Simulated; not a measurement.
# Mg2Ge (Fm-3m) under biaxial strain in the (001) plane, part 2 of 2

Aim: how do the optical modes of Mg2Ge (Fm-3m) shift and split under this strain?

DFT PBEsol, scalar-relativistic, plane waves, PAW; PAW set soft_1.

So far, highest optical mode at the zone centre (no LO-TO term) (cm⁻¹): step 4 (zone-centre response at rest) 255.

The database entry behind the starting cell differs from later determinations by our own check (0.1 to 0.3 % short, probably kX units), so it need not match the best structure at ambient conditions.

## Step 5: Relaxation of a member: biaxial strain of +4 % in the (001) plane

The cell takes a biaxial strain of +4 % in the (001) plane. The strained lengths are held, while the rest of the cell and the atoms relax.

input.yaml

```yaml
crystal:
  lattice:
    - [0.0, 3.3092263729, 3.1463705814]
    - [3.3092263729, 0.0, 3.1463705814]
    - [3.3092263729, 3.3092263729, 0.0]
  atoms:
    - { symbol: Mg, position: [0.25, 0.25, 0.25] }
    - { symbol: Mg, position: [0.75, 0.75, 0.75] }
    - { symbol: Ge, position: [0.0, 0.0, 0.0] }
  conventional_axes: [[-1, 1, 1], [1, -1, 1], [1, 1, -1]]
kpoints:
  mp_grid: { grid: [12, 12, 12] }
hamiltonian:
  xc: pbesol
  pseudopotentials: { kind: paw, paw: { folder: soft_1 }, xc_functional: pbe }
scf:
  occupations: { method: gaussian, width: 0.01 }
output:
  forces: true
  stress: true
  eigenvalues: true
relax:
  adjacent_minimum: "off"
  f_tol: 0.001
  max_steps: 60
  cell: { stress_tol: 0.01, fix: [a, b, gamma] }
```

Command:

```sh
> dft run input.yaml --threads 4 --pin off --max-ram 10240MiB --backend cpu --events-out ev --progress --plain --runs-dir out
```

Numbers of over 12 decimals in the logs are rounded to 6 here.

The program printed:

```text
[...]
Crystal: 3 atoms, lattice volume = 68.912 Å³
Basis set: ecut = 420 eV, 1355 PW (Γ), exchange–correlation on 64×64×64 points (8 copies of the dense FFT grid, shifted against one another)
Bands: 21, of which v1, the nominal top of the filled ones, is band 17 counted from 1 (16 counted from 0)
Symmetry: 16 space group operations
[...]
k-points: 163 of 1728
[...]
--- Relaxed structure (3 steps of the walk, 3 accepted, 1 SCFs on fresh bases) ---
[...]
cell:  # Å, volume = 68.6786 Å³
    - [0.0, 3.3092263729, 3.135728]
    - [3.3092263729, 0.0, 3.135728]
    - [3.3092263729, 3.3092263729, 0.0]
  atoms:
    - { symbol: Mg, position: [0.250000, 0.250000, 0.250000] }
    - { symbol: Mg, position: [0.75, 0.75, 0.75] }
    - { symbol: Ge, position: [0, 0, 0] }
[key lines of the parts left out:]
SCF converged after 5 iterations
Free energy (F): -8078.389179 eV
Fermi energy:    6.321369 eV
P = ⅓ Tr σ = -2.8893 GPa (-28.893 kbar)
```

Run time: 6.5 s. Hardware: 4 threads of AMD EPYC 9R14 (Zen 4), shared host; peak memory 0.61 GiB; 24 s of CPU time.

Step by step:

| step | energy less that of the first step (eV) | largest force component (eV/Å) | pressure (GPa) | volume (Å³) |
| --- | --- | --- | --- | --- |
| 1 | 0.0000 | 0.0000 | -3.03 | 68.91 |
| 2 | -0.0002 | 0.0000 | -2.86 | 68.63 |
| 3 | -0.0003 | 0.0000 | -2.89 | 68.68 |
| 4* | -0.0002 | 0.0000 | -2.89 | 68.68 |

Relaxation steps marked * repeat the geometry before them on a plane-wave basis chosen anew for their cell, so energy and pressure can jump there.

The run keeps the 16 symmetry operations that it works with, so distortions that break them were not tested.

| conventional cell, symmetrised | before | after | change |
| --- | --- | --- | --- |
| a (Å) | 4.680 | 4.680 | +0.0 % |
| b (Å) | 4.680 | 4.680 | +0.0 % |
| c (Å) | 6.293 | 6.271 | -0.3 % |
| volume (Å³/atom) | 22.97 | 22.89 | -0.3 % |

Final coordinates:

```cif
data_structure
_symmetry_space_group_name_H-M 'P 1'
_symmetry_Int_Tables_number 1
_cell_length_a 4.5589
_cell_length_b 4.5589
_cell_length_c 4.6800
_cell_angle_alpha 59.118
_cell_angle_beta 59.118
_cell_angle_gamma 61.764
_cell_volume 68.68
loop_
_atom_site_label
_atom_site_type_symbol
_atom_site_fract_x
_atom_site_fract_y
_atom_site_fract_z
_atom_site_occupancy
Mg1 Mg 0.25000 0.25000 0.25000 1
Mg2 Mg 0.75000 0.75000 0.75000 1
Ge3 Ge 0.00000 0.00000 0.00000 1
```

This step gave:

```yaml
pressure: -2.889 GPa
volume_per_atom: 22.89 Å³
gap_on_the_k_mesh: 0 eV
```

The forces vanish by symmetry.

The cell shrank by 0.3 % in volume.

## Step 6: Modes of this member: biaxial strain of +4 % in the (001) plane

The zone-centre modes follow for biaxial strain of +4 % in the (001) plane.

input.yaml, the sections that differ from step 5:

```yaml
crystal:
  lattice:
    - [0.0, 3.3092263729, 3.135727775]
    - [3.3092263729, 0.0, 3.135727775]
    - [3.3092263729, 3.3092263729, 0.0]
  atoms:
    - { symbol: Mg, position: [0.25, 0.25, 0.25] }
    - { symbol: Mg, position: [0.75, 0.75, 0.75] }
    - { symbol: Ge, position: [0.0, 0.0, 0.0] }
output:
  eigenvalues: true
phonons:
  method: dfpt
# kpoints, hamiltonian, scf: as in step 5
# relax: removed
```

The program printed:

```text
[...]
Crystal: 3 atoms, lattice volume = 68.679 Å³
Basis set: ecut = 420 eV, 1355 PW (Γ), exchange–correlation on 64×64×64 points (8 copies of the dense FFT grid, shifted against one another)
Bands: 21, of which v1, the nominal top of the filled ones, is band 17 counted from 1 (16 counted from 0)
Symmetry: 16 space group operations
k-points: 280 of 1728 (irreducible under 4 space group operations, time reversal used)
[...]
SCF iter   1: F=—  HF=-8078.467804 eV  |F-HF|=—  |Δ(HF+E_count)|=         —  Δρ=3.10e-2  dr2=5.35e-1  ethr=3.10e-3  ⟨swp⟩=6.1  Hψ=26284  notcnv=0
[...]
SCF iter   9: F=-8078.389179 eV  HF=-8078.389179 eV  |F-HF|=2.73e-12  |Δ(HF+E_count)|=  2.73e-12  Δρ=1.77e-8  dr2=1.31e-13  ethr=1.00e-12  ⟨swp⟩=6.0  Hψ=25034  notcnv=0
SCF 1 converged in 9 iterations: F = -8078.389179 eV  dr2 = 1.31e-13
[...]
DFPT response loops at Γ: preconditioner auto → Kerker (q_TF=auto, 2.427 Å⁻¹) (partly filled bands, converged f_vac=0.026); β = 1.00, the filter's whole step (`scf.mixing.beta` (0.50) is not read by the response loops under this deck's `scf.mixing.preconditioner`; to damp them name `kerker` or `kerker_dos`, under which they read `scf.mixing.beta`, and type it under 1.00, their step now; both keys bind the ground state too); Broyden in place of MSR1
SCF converged after 9 iterations
Free energy (F): -8078.389179 eV
[...]
Internal energy: -8078.389179 eV  (E = F + TS)
E sigma→0 (E₀):  -8078.389179 eV
Fermi energy:    6.321369 eV
[...]
--- Band table (eV; the first three rows and the last of 280) ---
  k-point 0: bands = [... 13 lower, -3.2458, 6.2036, 6.2036, 6.4244, 6.9380, 8.7831, 9.1029, 9.1029]
  k-point 1: bands = [... 13 lower, -3.1911, 5.4472, 6.1218, 6.2911, 7.4934, 8.8943, 9.2284, 9.2387]
  k-point 2: bands = [... 13 lower, -3.0318, 4.3592, 5.9307, 6.1353, 7.6173, 9.2709, 9.4224, 9.8289]
  k-point 279: bands = [... 13 lower, -1.6144, 2.1696, 4.1607, 4.1607, 6.2788, 6.3481, 13.7134, 13.7134]
[...]
ASR residual: 9.463e-6 → 0.000e0 eV/Å²; symmetrization residual: 6.457e-6 eV/Å²
  ASR residual per site (eV/Å²): 9.46e-6 9.46e-6 7.19e-6
  Γ frequencies (cm⁻¹): 0.00 0.00 0.00 189.93 189.93 190.68 217.53 217.53 264.44
[...]
```

Run time: 30 s. Hardware: 4 threads; peak memory 1.4 GiB; 1.8 min of CPU time.

Numbers from this step:

```yaml
sum_rule_residual_before_enforcement: 9.46e-6 eV/Å²
point_group: 4/mmm
highest_optical_mode_at_the_zone_centre_no_lo_to_term: 264.4 cm⁻¹
lowest_optical_zone_centre_mode: 189.9 cm⁻¹
```

Without the LO-TO term. Patterns of degenerate modes are one choice out of their space. Modes at Γ, with each element's share of the kinetic energy:

| mode | frequency (cm⁻¹) | symmetry | Mg % | Ge % |
| --- | --- | --- | --- | --- |
| 1 | 0.0 | acoustic | 40 | 60 |
| 2 | 0.0 | acoustic | 40 | 60 |
| 3 | 0.0 | acoustic | 40 | 60 |
| 4 | 189.9 | Eu | 60 | 40 |
| 5 | 189.9 | Eu | 60 | 40 |
| 6 | 190.7 | A2u | 60 | 40 |
| 7 | 217.5 | Eg | 100 | 0 |
| 8 | 217.5 | Eg | 100 | 0 |
| 9 | 264.4 | B1g | 100 | 0 |

Displacements in mode 4 (189.9 cm⁻¹), the largest set to 1:
```
Mg1  0.09 -1.00  0.00
Mg2  0.09 -1.00  0.00
Ge3 -0.06  0.67  0.00
```

Displacements in mode 7 (217.5 cm⁻¹), the largest set to 1:
```
Mg1  0.08  1.00  0.00
Mg2 -0.08 -1.00  0.00
Ge3  0.00  0.00  0.00
```

The lowest optical mode is real, 190 cm⁻¹, and the highest lies at 264.4 cm⁻¹.

For the highest optical mode at the zone centre (no LO-TO term), step 4 gave 255 cm⁻¹; this run, with strain 4 %, gives 264 cm⁻¹ (+4 %).

## Step 7: A member of the series: biaxial strain of -4 % in the (001) plane

The cell takes a biaxial strain of -4 % in the (001) plane. The strained lengths are held, while the rest of the cell and the atoms relax.

input.yaml, the sections that differ from step 6:

```yaml
crystal:
  lattice:
    - [0.0, 3.0546704977, 3.2226519108]
    - [3.0546704977, 0.0, 3.2226519108]
    - [3.0546704977, 3.0546704977, 0.0]
  atoms:
    - { symbol: Mg, position: [0.25, 0.25, 0.25] }
    - { symbol: Mg, position: [0.75, 0.75, 0.75] }
    - { symbol: Ge, position: [0.0, 0.0, 0.0] }
  conventional_axes: [[-1, 1, 1], [1, -1, 1], [1, 1, -1]]
output:
  forces: true
  stress: true
  eigenvalues: true
relax:
  adjacent_minimum: "off"
  f_tol: 0.001
  max_steps: 60
  cell: { stress_tol: 0.01, fix: [a, b, gamma] }
# kpoints, hamiltonian, scf: as in step 6
# phonons: removed
```

The program printed:

```text
[...]
Crystal: 3 atoms, lattice volume = 60.141 Å³
Basis set: ecut = 420 eV, 1179 PW (Γ), exchange–correlation on 60×60×60 points (8 copies of the dense FFT grid, shifted against one another)
Bands: 21, of which v1, the nominal top of the filled ones, is band 17 counted from 1 (16 counted from 0)
Symmetry: 16 space group operations
[...]
k-points: 163 of 1728
[...]
k-point 162: bands = [... 13 lower, -0.8166, 2.4623, 5.6099, 5.6099, 7.6765, 8.6208, 15.9115, 15.9115]
--- Relaxed structure (3 steps of the walk, 3 accepted, 1 SCFs on fresh bases) ---
[...]
cell:  # Å, volume = 60.4117 Å³
    - [0.0, 3.0546704977, 3.237148]
    - [3.0546704977, 0, 3.237148]
    - [3.0546704977, 3.0546704977, 0]
  atoms:
    - { symbol: Mg, position: [0.25, 0.25, 0.25] }
    - { symbol: Mg, position: [0.75, 0.75, 0.75] }
    - { symbol: Ge, position: [0, 0, 0] }
[key lines of the parts left out:]
SCF converged after 7 iterations
Free energy (F): -8078.375353 eV
Fermi energy:    7.582334 eV
P = ⅓ Tr σ = 3.9058 GPa (39.058 kbar)
```

Elapsed: 6.1 s, on 4 threads; peak memory 0.59 GiB; 22 s of CPU time.

Step by step:

| step | energy less that of the first step (eV) | largest force component (eV/Å) | pressure (GPa) | volume (Å³) |
| --- | --- | --- | --- | --- |
| 1 | 0.0000 | 0.0000 | 4.21 | 60.14 |
| 2 | -0.0004 | 0.0000 | 3.81 | 60.50 |
| 3 | -0.0005 | 0.0000 | 3.91 | 60.41 |
| 4* | -0.0005 | 0.0000 | 3.91 | 60.41 |

Relaxation steps marked * repeat the geometry before them on a plane-wave basis chosen anew for their cell, so energy and pressure can jump there.

The run keeps the 16 symmetry operations that it works with, so distortions that break them were not tested.

| conventional cell, symmetrised | before | after | change |
| --- | --- | --- | --- |
| a (Å) | 4.320 | 4.320 | -0.0 % |
| b (Å) | 4.320 | 4.320 | -0.0 % |
| c (Å) | 6.445 | 6.474 | +0.4 % |
| volume (Å³/atom) | 20.05 | 20.14 | +0.4 % |

Final coordinates:

```cif
data_structure
_symmetry_space_group_name_H-M 'P 1'
_symmetry_Int_Tables_number 1
_cell_length_a 4.4509
_cell_length_b 4.4509
_cell_length_c 4.3200
_cell_angle_alpha 60.968
_cell_angle_beta 60.968
_cell_angle_gamma 58.064
_cell_volume 60.41
loop_
_atom_site_label
_atom_site_type_symbol
_atom_site_fract_x
_atom_site_fract_y
_atom_site_fract_z
_atom_site_occupancy
Mg1 Mg 0.25000 0.25000 0.25000 1
Mg2 Mg 0.75000 0.75000 0.75000 1
Ge3 Ge 0.00000 0.00000 0.00000 1
```

Numbers from this step:

| Property | Result |
| --- | --- |
| pressure | 3.906 GPa |
| volume per atom | 20.14 Å³ |

The forces vanish by symmetry.

The cell grew by 0.4 % in volume.

## Step 8: Modes of this member: biaxial strain of -4 % in the (001) plane

The zone-centre modes follow for biaxial strain of -4 % in the (001) plane.

input.yaml, the sections that differ from step 7:

```yaml
crystal:
  lattice:
    - [0.0, 3.0546704977, 3.2371476404]
    - [3.0546704977, 0.0, 3.2371476404]
    - [3.0546704977, 3.0546704977, 0.0]
  atoms:
    - { symbol: Mg, position: [0.25, 0.25, 0.25] }
    - { symbol: Mg, position: [0.75, 0.75, 0.75] }
    - { symbol: Ge, position: [0.0, 0.0, 0.0] }
output:
  eigenvalues: true
phonons:
  method: dfpt
# kpoints, hamiltonian, scf: as in step 7
# relax: removed
```

The program printed:

```text
[...]
Crystal: 3 atoms, lattice volume = 60.412 Å³
Basis set: ecut = 420 eV, 1187 PW (Γ), exchange–correlation on 60×60×60 points (8 copies of the dense FFT grid, shifted against one another)
Bands: 21, of which v1, the nominal top of the filled ones, is band 17 counted from 1 (16 counted from 0)
Symmetry: 16 space group operations
k-points: 280 of 1728 (irreducible under 4 space group operations, time reversal used)
[...]
k-point 2: bands = [... 13 lower, -2.3470, 5.5250, 7.0943, 7.3600, 9.3432, 10.8348, 10.8771, 11.5788]
  k-point 279: bands = [... 13 lower, -0.8166, 2.4623, 5.6099, 5.6099, 7.6765, 8.6208, 15.9115, 15.9115]
[...]
ASR residual: 3.120e-5 → 0.000e0 eV/Å²; symmetrization residual: 1.227e-6 eV/Å²
  ASR residual per site (eV/Å²): 3.12e-5 3.12e-5 5.56e-6
  Γ frequencies (cm⁻¹): 0.00 0.00 0.00 231.00 237.91 237.91 243.03 293.67 293.67
[...]
[key lines of the parts left out:]
SCF converged after 9 iterations
Free energy (F): -8078.375353 eV
Fermi energy:    7.582335 eV
```

It took 28 s on 4 threads; peak memory 1.3 GiB.

Numbers from this step:

```yaml
sum_rule_residual_before_enforcement: 3.12e-5 eV/Å²
highest_optical_mode_at_the_zone_centre_no_lo_to_term: 293.7 cm⁻¹
lowest_optical_zone_centre_mode: 231 cm⁻¹
```

Without the LO-TO term. Patterns of degenerate modes are one choice out of their space. The modes at Γ (shares of kinetic energy by element, %):

| mode | frequency (cm⁻¹) | symmetry | Mg % | Ge % |
| --- | --- | --- | --- | --- |
| 1 | 0.0 | acoustic | 40 | 60 |
| 2 | 0.0 | acoustic | 40 | 60 |
| 3 | 0.0 | acoustic | 40 | 60 |
| 4 | 231.0 | B1g | 100 | 0 |
| 5 | 237.9 | Eu | 60 | 40 |
| 6 | 237.9 | Eu | 60 | 40 |
| 7 | 243.0 | A2u | 60 | 40 |
| 8 | 293.7 | Eg | 100 | 0 |
| 9 | 293.7 | Eg | 100 | 0 |

The lowest optical mode is real, 231 cm⁻¹, and the highest lies at 293.7 cm⁻¹.

Between step 4 and this run (strain -4 %) the value for the highest optical mode at the zone centre (no LO-TO term) moves from 255 cm⁻¹ to 294 cm⁻¹ (+15 %).

## Step 9: All members side by side

The members are set side by side, also those not shown above.

Stress is positive in compression; energies are extrapolated to zero smearing, and E0 is that at rest; the edges not held and the atoms are relaxed in each cell; all runs use 12×12×12 k points and Gaussian smearing of 0.01 eV. State of the crystal along the series:

| strain (%) | in-plane stress (GPa) | free strain along [001] (%) | E - E0 (meV/atom) | gap on mesh (eV) |
| --- | --- | --- | --- | --- |
| -4 | 5.86 | 1.735 | 29.45 | 0 |
| -3 | 4.231 | 1.279 | 16.22 | 0 |
| -2 | 2.713 | 0.8408 | 7.075 | 0 |
| -1 | 1.317 | 0.4102 | 1.743 | 0.02654 |
| 0 | 0.005096 | 0 | 0 | 0.08256 |
| 1 | -1.213 | -0.3836 | 1.65 | 0.01934 |
| 2 | -2.334 | -0.7659 | 6.467 | 0 |
| 3 | -3.375 | -1.118 | 14.26 | 0 |
| 4 | -4.334 | -1.453 | 24.84 | 0 |

Optical modes are counted from below at rest and tracked from member to member by their patterns, and modes that stay within 0.3 cm⁻¹ of each other stand once; labels, where given, are those at rest, then, where named, those of the strained cell; the edges not held and the atoms are relaxed in each cell; all runs use 12×12×12 k points and Gaussian smearing of 0.01 eV. Optical modes along the series:

| strain (%) | optical mode 1 T1u to A2u single part (cm⁻¹) | optical mode 2 T1u to Eu pair part (cm⁻¹) | optical mode 3 T2g to Eg pair part (cm⁻¹) | optical mode 4 T2g single part (cm⁻¹) |
| --- | --- | --- | --- | --- |
| -4 | 243 | 237.9 | 293.7 | 231 |
| -3 | 236.1 | 232.8 | 283.7 | 238.1 |
| -2 | 229.2 | 227.4 | 273.7 | 245.4 |
| -1 | 222.4 | 221.7 | 264.9 | 251.7 |
| 0 | 215.8 | 215.8 | 255.4 | 255.4 |
| 1 | 209.3 | 209.6 | 245.8 | 258.1 |
| 2 | 203 | 203.4 | 235.8 | 260.6 |
| 3 | 196.8 | 196.8 | 226.7 | 262.9 |
| 4 | 190.7 | 189.9 | 217.5 | 264.4 |

Value and slope at zero strain of a cubic (a lower polynomial where under five rows exist) through the rows within 2 % of rest. Slopes at rest:

| mode | frequency (cm⁻¹) | shift per percent of strain (cm⁻¹) | shift per GPa of compressive stress (cm⁻¹) |
| --- | --- | --- | --- |
| optical mode 1 T1u to A2u single part | 215.8 | -6.55 | 5.17 |
| optical mode 2 T1u to Eu pair part | 215.8 | -6.03 | 4.77 |
| optical mode 3 T2g to Eg pair part | 255.5 | -9.54 | 7.54 |
| optical mode 4 T2g single part | 255.5 | 3.05 | -2.41 |

## Step 10: Results

| Quantity | Value |
| --- | --- |
| members | 9 |
| highest optical mode at the zone centre (no LO-TO term), at rest | 255.4 cm⁻¹ |
| biaxial modulus in the (001) plane | 127 GPa |
| optical mode 1 T1u to A2u single part, shift per percent | -6.55 cm⁻¹ |
| optical mode 2 T1u to Eu pair part, shift per percent | -6.03 cm⁻¹ |
| optical mode 3 T2g to Eg pair part, shift per percent | -9.54 cm⁻¹ |
| optical mode 4 T2g single part, shift per percent | 3.05 cm⁻¹ |

What this shows: The stress changes by 1.27 GPa for each percent, a biaxial modulus of 127 GPa in the (001) plane. For each percent the free edge responds with -0.40 %. The strain lowers the symmetry: the level at 255.4 cm⁻¹ splits, into 293.7 and 231.0 cm⁻¹ at -4 %. Within 2 % of rest optical mode 4 T2g single part bends away from a straight line, so a single slope holds only near rest. The fastest shift in the table of slopes is -9.5 cm⁻¹ for each percent (optical mode 3 T2g to Eg pair part), or 7.5 cm⁻¹ for each GPa of compressive stress. For small strain, the measured shift of a line that Raman or infrared light can see, divided by its slope, estimates the stress, if the state of stress is of this kind. These are harmonic frequencies at zero temperature: anharmonic shifts, linewidths and thermal expansion are left out. With no gap, or one that is small against the smearing, the frequencies hang on the k mesh and the smearing, most of all near Kohn anomalies. The PAW files were made for PBE; the program adapts parts of them to the functional of the run, but their partial waves stay those of PBE, an approximation that was not tested in this session. Only the zone centre was solved, so an instability at another wavevector cannot show here.

[Logs are printed without paths, hosts, clocks, repeated set-up lines and the standing remarks that a program may print on its own settings, such as how far it seeks lower states.]

[Hosts, paths, dates, database ids (printed as entryN), source tags and the programs' standing remarks are cut or masked in the printed files.]
